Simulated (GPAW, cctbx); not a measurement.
# How far are the atoms of KTaO3 from free atoms?

Question: by how much does bonding change the X-ray structure factors of KTaO3, how firmly does DFT give the change, and what does a routine refinement make of it?

**Measured cell.** a = 3.987 Å, by XRD theta-2theta, Cu K-alpha (“Tensile stress effect on epitaxial BiFeO3 thin film grown on KTaO3”, 2018, pmc:5772049).

The structure was built from the perovskite structure type, with a starting volume within about 10 % of a database entry's, and then relaxed; it need not be the stable form. All numbers below are calculated, apart from the measured values cited.

## Step 1: Relax the structure

The density hangs on the geometry, so cell and atoms are relaxed first, with the symmetry held. The cutoff is set higher than for the density because stress converges slowly with plane waves.

Settings: GPAW 26.7.0, PBE, 900 eV, 4×4×4 k-points, Fermi–Dirac width 0.05 eV, BFGS to 0.03 eV/Å.

```text
cell
1.0
     4.108290965    0.000000000    0.000000000
     0.000000000    4.108290965    0.000000000
     0.000000000    0.000000000    4.108290965
K Ta O
1 1 3
Direct
0.000000000 0.000000000 0.000000000
0.500000000 0.500000000 0.500000000
0.000000000 0.500000000 0.500000000
0.500000000 0.000000000 0.500000000
0.500000000 0.500000000 0.000000000
```

```console
$ OMP_NUM_THREADS=1 mpirun -n 4 gpaw python run.py > gpaw.log
```

```text
BFGS:    0      -39.839829        0.824395
BFGS:    1      -39.867262        0.730141
BFGS:    2      -39.960947        0.063446
BFGS:    3      -39.961608        0.003520
cell  4.0304 4.0304 4.0304  90.00 90.00 90.00
volume 65.470 A^3, largest force 0.000 eV/A, largest stress 0.04 GPa
```

After 3 steps the volume has changed by -5.6 % and the energy by -0.122 eV; the largest stress left is 0.04 GPa. It took 26 s on 4 cores of Arm Neoverse V2 (shared host), peak memory 0.84 GiB.

Relaxed structure: Pm-3m (no. 221), a = 4.0304 Å, b = 4.0304 Å, c = 4.0304 Å, α = 90.00°, β = 90.00°, γ = 90.00°.

| atom | mult. | x | y | z |
| --- | --- | --- | --- | --- |
| Ta1 | 1 | 1/2 | 1/2 | 1/2 |
| K1 | 1 | 0 | 0 | 0 |
| O1 | 3 | 0 | 1/2 | 1/2 |

The relaxed a is +1.1 % from the measured value; the calculation has no thermal expansion or zero-point motion.

## Step 2: The all-electron density

X-rays see the whole electron density, so the PAW density is rebuilt with its core regions. Subtracting spherical free atoms from the same code cancels the cores and leaves the deformation density Δρ, the part due to bonding.

Settings: PBE, 550 eV, 5×5×5 k-points, Fermi–Dirac width 0.05 eV; primitive cell of 5 atoms.

```console
$ OMP_NUM_THREADS=1 mpirun -n 4 gpaw python run.py > gpaw.log
```

```text
|iter:   1|       0s |  -44.929820 | -0.13 |       |
|iter:   2|       1s |  -43.296372 | -1.74 | -0.87 |
|iter:   3|       1s |  -39.441701 | -0.62 | -0.93 |
...
|iter:   7|       3s |  -39.401407c| -5.06 | -3.07 |
|iter:   8|       3s |  -39.401420c| -6.48 | -3.63 |
|iter:   9|       4s |  -39.401421c| -7.48c| -4.26c|
```

```text
grid (48, 48, 48)  electrons 116.000  moved by bonding 1.433 e
deformation density beyond 0.5 A of the nuclei: max 0.281, min -0.179 e/A^3
atom        x       y       z   Voronoi charge  moment
Ta1    0.5000  0.5000  0.5000      0.693       0.00
K 2    0.0000  0.0000  0.0000      0.257       0.00
O 3    0.0000  0.5000  0.5000     -0.317       0.00
O 4    0.5000  0.0000  0.5000     -0.317       0.00
O 5    0.5000  0.5000  0.0000     -0.317       0.00
mean inner potential of superposed free atoms 20.072 V
total magnetic moment 0.000 muB
```

Deformation density in a plane through the shortest contact of the Ta atom at the origin, in 0.01 e/Å³ (clipped at ±99); x from -1.6 to 3.6 Å, y from 2.4 down to -2.4 Å:

```text
 -2  -1   4  12   .   .  15   5  -1  -2  -2  -2  -2   0   6  18
 -2   0   5  11   .   .  10   5   0  -2  -2  -3  -2   0   5   8
 -2  -1   3  12  19   .  15   5  -1  -2  -2  -2  -2   0   7  18
 -1  -2  -2   5  14  15   7  -1  -2  -1   0   0  -1  -2   0   9
  6   1  -7 -12  -6  -4 -11  -8  -1   5   5   6   5  -3 -10 -10
 18  12  -6 -11   1   . -10  -9   9  18   .   .  17   5 -11  -7
 17  19  -1   2   .   .   4  -3  16  24   .   .  27  12  -3   3
 18  12  -6 -11   1   . -10  -9   9  18   .   .  17   5 -11  -7
  6   1  -7 -12  -6  -4 -11  -8  -1   5   5   6   5  -3 -10 -10
 -1  -2  -2   5  14  15   7  -1  -2  -1   0   0  -1  -2   0   9
 -2  -1   3  12  19   .  15   5  -1  -2  -2  -2  -2   0   7  18
 -2   0   5  11   .   .  10   5   0  -2  -2  -3  -2   0   5   8
 -2  -1   4  12   .   .  15   5  -1  -2  -2  -2  -2   0   6  18
```

Atoms in or within 0.15 Å of the plane: Ta (0.0, 0.0), O (2.0, 0.0), O (0.0, 2.0), O (0.0, -2.0) Å. Dots mark points within about 0.45 Å of a nucleus; large values next to them are atomic features.

O gains most (-0.32 e) and Ta loses most (+0.69 e); O is the most electronegative element, but the order of the others doesn't follow electronegativity. Such charges fall far short of formal ones, since overlapping free atoms already put density on their neighbours. Along the shortest contact from the Ta atom at the map's origin, Ta–O at 2.02 Å, Δρ is +0.05 e/Å³ at the midpoint and highest, +0.28, 1.43 Å from Ta (points within 0.5 Å of a nucleus left out): little sits at the middle, as in a polar contact, whose build-up shifts to the more electronegative atom. At the midpoints of other shortest contacts it is -0.01 (K–O, 2.85 Å) and -0.04 (O–O, 2.85 Å) e/Å³. Point values carry grid noise of about 0.01 e/Å³. The run needed 9 iterations, 7.9 s.

## Step 3: Structure factors

The Fourier components of Δρ, added to those of the free atoms, give the static X-ray structure factors; the Mott–Bethe relation turns them into the Fourier components V of the potential that fast electrons feel.

```text
static structure factors of the conventional cell: F in electrons, V (Mott-Bethe) in volts
   h  k  l      d  |F| table  |F| free   |F| DFT   change   |V| free  |V| DFT  change %
   0  1  0  4.0304    57.956    57.886    57.943    0.057     4.678    4.613     -1.4
   0  1  1  2.8499    71.810    71.813    71.308   -0.505     6.930    7.217      4.1
   1  1  1  2.3270    31.220    31.232    30.275   -0.957     0.467    0.104    -77.7
   0  2  0  2.0152    85.173    84.988    85.625    0.638     8.817    8.636     -2.1
   0  2  1  1.8024    49.218    49.062    49.199    0.137     2.943    2.912     -1.1
   1  2  1  1.6454    61.428    61.334    61.229   -0.105     4.296    4.316      0.5
   0  2  2  1.4250    71.836    71.766    71.842    0.076     6.288    6.277     -0.2
   1  2  2  1.3435    43.918    43.834    43.804   -0.030     2.296    2.299      0.2
   0  3  0  1.3435    43.918    43.834    44.183    0.350     2.296    2.251     -1.9
   0  3  1  1.2745    55.029    54.983    55.184    0.202     3.300    3.277     -0.7
   1  3  1  1.2152    30.157    30.064    30.207    0.142     0.007    0.021        -
   2  2  2  1.1635    63.679    63.684    63.618   -0.066     4.958    4.964      0.1
   0  3  2  1.1178    39.948    39.908    40.009    0.101     1.933    1.924     -0.5
   1  3  2  1.0772    50.516    50.471    50.490    0.018     2.724    2.722     -0.1
```

The largest X-ray change is -0.96 e on 111, 3.1 % of |F|. For electrons V goes as (Z − F)/g², so a change of F counts against Z − F, which is small at low angle and wherever the atoms' terms cancel: |V| of 111 moves by -77.7 % (0.47 to 0.10 V) against -3.1 % in |F|. These compare absolute values; so weak a component may also change sign. The tabulated Hartree–Fock atoms differ from the free DFT atoms by up to 0.19 e, so the choice of reference atom matters too.

## Step 4: Which functional?

The same geometry is run with other functionals, to see whether the bonding signal is larger than the spread between approximations. Free atoms are LDA for LDA and PBE otherwise; meta-GGAs and hybrids keep PBE cores. Any other changed setting is in the row's label.

```
                 run  ΔF 111 (e)  ΔF 020 (e)  ΔF 011 (e)  q(O) (e)  moved (e)   time
                 PBE      -0.957      +0.638      -0.505    -0.317      1.433  7.9 s
                 LDA      -0.898      +0.580      -0.493    -0.306      1.350  6.9 s
                RPBE      -0.991      +0.668      -0.503    -0.320      1.482  7.6 s
              r2SCAN      -1.002      +0.694      -0.549    -0.341      1.548   32 s
          PBE 300 eV      -0.721      +0.381      -0.440    -0.296      1.660  5.4 s
          PBE 750 eV      -0.961      +0.642      -0.507    -0.318      1.422  9.2 s
           PBE 2×2×2      -1.005      +0.663      -0.549    -0.339      1.497    6 s
PBE 150 eV (unsound)      +0.741      -1.202      -0.013    -0.194      3.443  4.2 s
```

At the base's settings ΔF(111) spans -1.002 to -0.898 e, a spread of 11 % of the PBE value; over the three listed reflections the spread is at most 18 %, so sign and size hold across the functionals. The run marked unsound (cutoff far too low) misses ΔF(111) by 1.698 e. Times are from shared hosts.

## Step 5: What a spherical-atom refinement makes of it

Routine crystallography fits spherical atoms. To see the bias, intensities are simulated from tabulated atoms plus the DFT change ΔF, so that bonding alone can misfit (4336 reflections of the full sphere, merged to the counts below, to 0.4 Å, 1 % proportional noise plus counting noise, assumed isotropic U as listed, Δρ smeared by the mean U) and refined with cctbx over different ranges.

| range | data | R1 | GooF | U Ta1 (true 0.0055) | U K1 (true 0.009) | U O1 (true 0.0113) | largest shift (Å) | Δρ max, min (e/Å³) |
| --- | --- | --- | --- | --- | --- | --- | --- | --- |
| all data | 146 | 0.0022 | 1.37 | 0.0055 | 0.0090 | 0.0113 | 0.0000 | 0.25, -0.26 |
| low resolution, d > 0.84 | 23 | 0.0033 | 2.85 | 0.0054 | 0.0091 | 0.0112 | 0.0000 | 0.15, -0.15 |
| high order, d < 0.75 | 116 | 0.0017 | 0.89 | 0.0055 | 0.0089 | 0.0113 | 0.0000 | 0.11, -0.16 |
| occupancies free, d > 0.7 | 36 | 0.0022 | 1.76 | 0.0055 | 0.0091 | 0.0130 | 0.0000 | 0.10, -0.14 |

With all data GooF is 1.37, so the misfit of spherical atoms stands above the noise; the top residual peak lies 0.59 Å from O and 1.43 Å from Ta. No U is off by more than 3 s.u. at low resolution. Symmetry fixes every coordinate, so the shifts are zero by construction. With Ta1 held at 1 and the scale free, the other occupancies refine to K1 0.998(0.005) and O1 1.039(0.008), on sites that are all full: they absorb part of the misfit, and only ratios to the fixed site mean anything.

## Step 6: Answer

Bonding moves 1.43 e in the primitive cell of KTaO3 and changes the structure factors of the conventional cell in the table above by at most 0.96 e (111, 3.1 %). The shortest bond, Ta–O, has Δρ = +0.05 e/Å³ at its midpoint, low for a shared bond; with the charge transfer this is a polar contact. At the base's settings ΔF(111) spans -1.002 to -0.898 e, a spread of 11 % of the PBE value; over the three listed reflections the spread is at most 18 %, so sign and size hold across the functionals. With all data GooF is 1.37, so the misfit of spherical atoms stands above the noise. Limits: static density, frozen cores, no spin–orbit coupling.

[Outputs are excerpts: Python notices, other lines and further rows are left out; steps that failed or that the build refused (PBEsol, TPSS) are not shown.]

[Logs are printed without paths, hosts, clocks, repeated set-up lines and the standing remarks that a program may print on its own settings, such as how far it seeks lower states.]
